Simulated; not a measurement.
## NbC (Niobocarbide, Fm-3m): free strain along [001] against strain, fitted and tested on a withheld row

System: NbC (Niobocarbide, Fm-3m), 1 C and 1 Nb in the cell. From the study “NbC (Niobocarbide, Fm-3m) under biaxial strain in the (001) plane”.

Method: DFT PBEsol, scalar-relativistic, plane waves, PAW; PAW set soft_1. Settings shared by all rows: cutoff 420 eV, 16×16×16 k-mesh. The runs are without spin polarisation, although the cell has an odd electron count. The PAW files were made for PBE; the program adapts parts of them to the functional of the run, but their partial waves stay those of PBE, an approximation that was not tested in this session. Only the zone centre was solved, so an instability at another wavevector cannot show here.

Stress is positive in compression; energies are extrapolated to zero smearing, and E0 is that at rest; the edges not held and the atoms are relaxed in each cell; all runs use 16×16×16 k points and Methfessel-Paxton smearing of 0.2 eV.

The table, with one value held back:

| strain (%) | free strain along [001] (%) |
| --- | --- |
| -4 | 1.464 |
| -3 | 1.054 |
| -2 | ? |
| -1 | 0.335 |
| 0 | 0.000 |
| 1 | -0.333 |
| 2 | -0.658 |
| 3 | -0.982 |
| 4 | -1.310 |

**Question.** What free strain along [001] should the row at strain = -2 % hold? Fit a suitable law to the other rows.

**Law.** A free edge answers a strain in proportion at first, so a cubic holds the ratio and its change. In symbols, y = c0 + c1 x + c2 x² + c3 x³, both in %, with free strain along [001] in %.

**Fit.** Least squares on 8 rows gives c0 = -0.0043935, c1 = -0.33179, c2 = 0.0049304 and c3 = -9.2281e-4.

| strain (%) | computed | fit | computed − fit |
| --- | --- | --- | --- |
| -4 | 1.464 | 1.4607 | 0.0033 |
| -3 | 1.054 | 1.0603 | -0.0063 |
| -1 | 0.335 | 0.3332 | 0.0018 |
| 0 | 0.000 | -0.0044 | 0.0044 |
| 1 | -0.333 | -0.3322 | -0.0008 |
| 2 | -0.658 | -0.6556 | -0.0024 |
| 3 | -0.982 | -0.9803 | -0.0017 |
| 4 | -1.310 | -1.3117 | 0.0017 |

At zero strain the ratio is −c1 = 0.332, which for a (001) plane of a cubic crystal is 2 C12/C11.

**Prediction.** At strain = -2 % the law predicts 0.6863 %. The computed value is 0.677 %, 0.0093 below the prediction (1.4 % of it). The row lies between fitted rows, so this is an interpolation. The miss is 2.9 times the rms residual of the fit, 0.0033.

Wall times in the study that this comes from, which may hold more runs than are used here (PBEsol, NbC, 2 atoms, k-mesh 16×16×16, cutoff 420 eV), all on 4 threads of Arm Neoverse V2, shared host:

| run | runs | wall time |
| --- | --- | --- |
| cell relaxation | 10 | 2.4 to 9.1 s each |
| DFPT phonons | 9 | 7.5 to 19 s each |

[Hosts, paths, dates, database ids (printed as entryN), source tags and the programs' standing remarks are cut or masked in the printed files.]
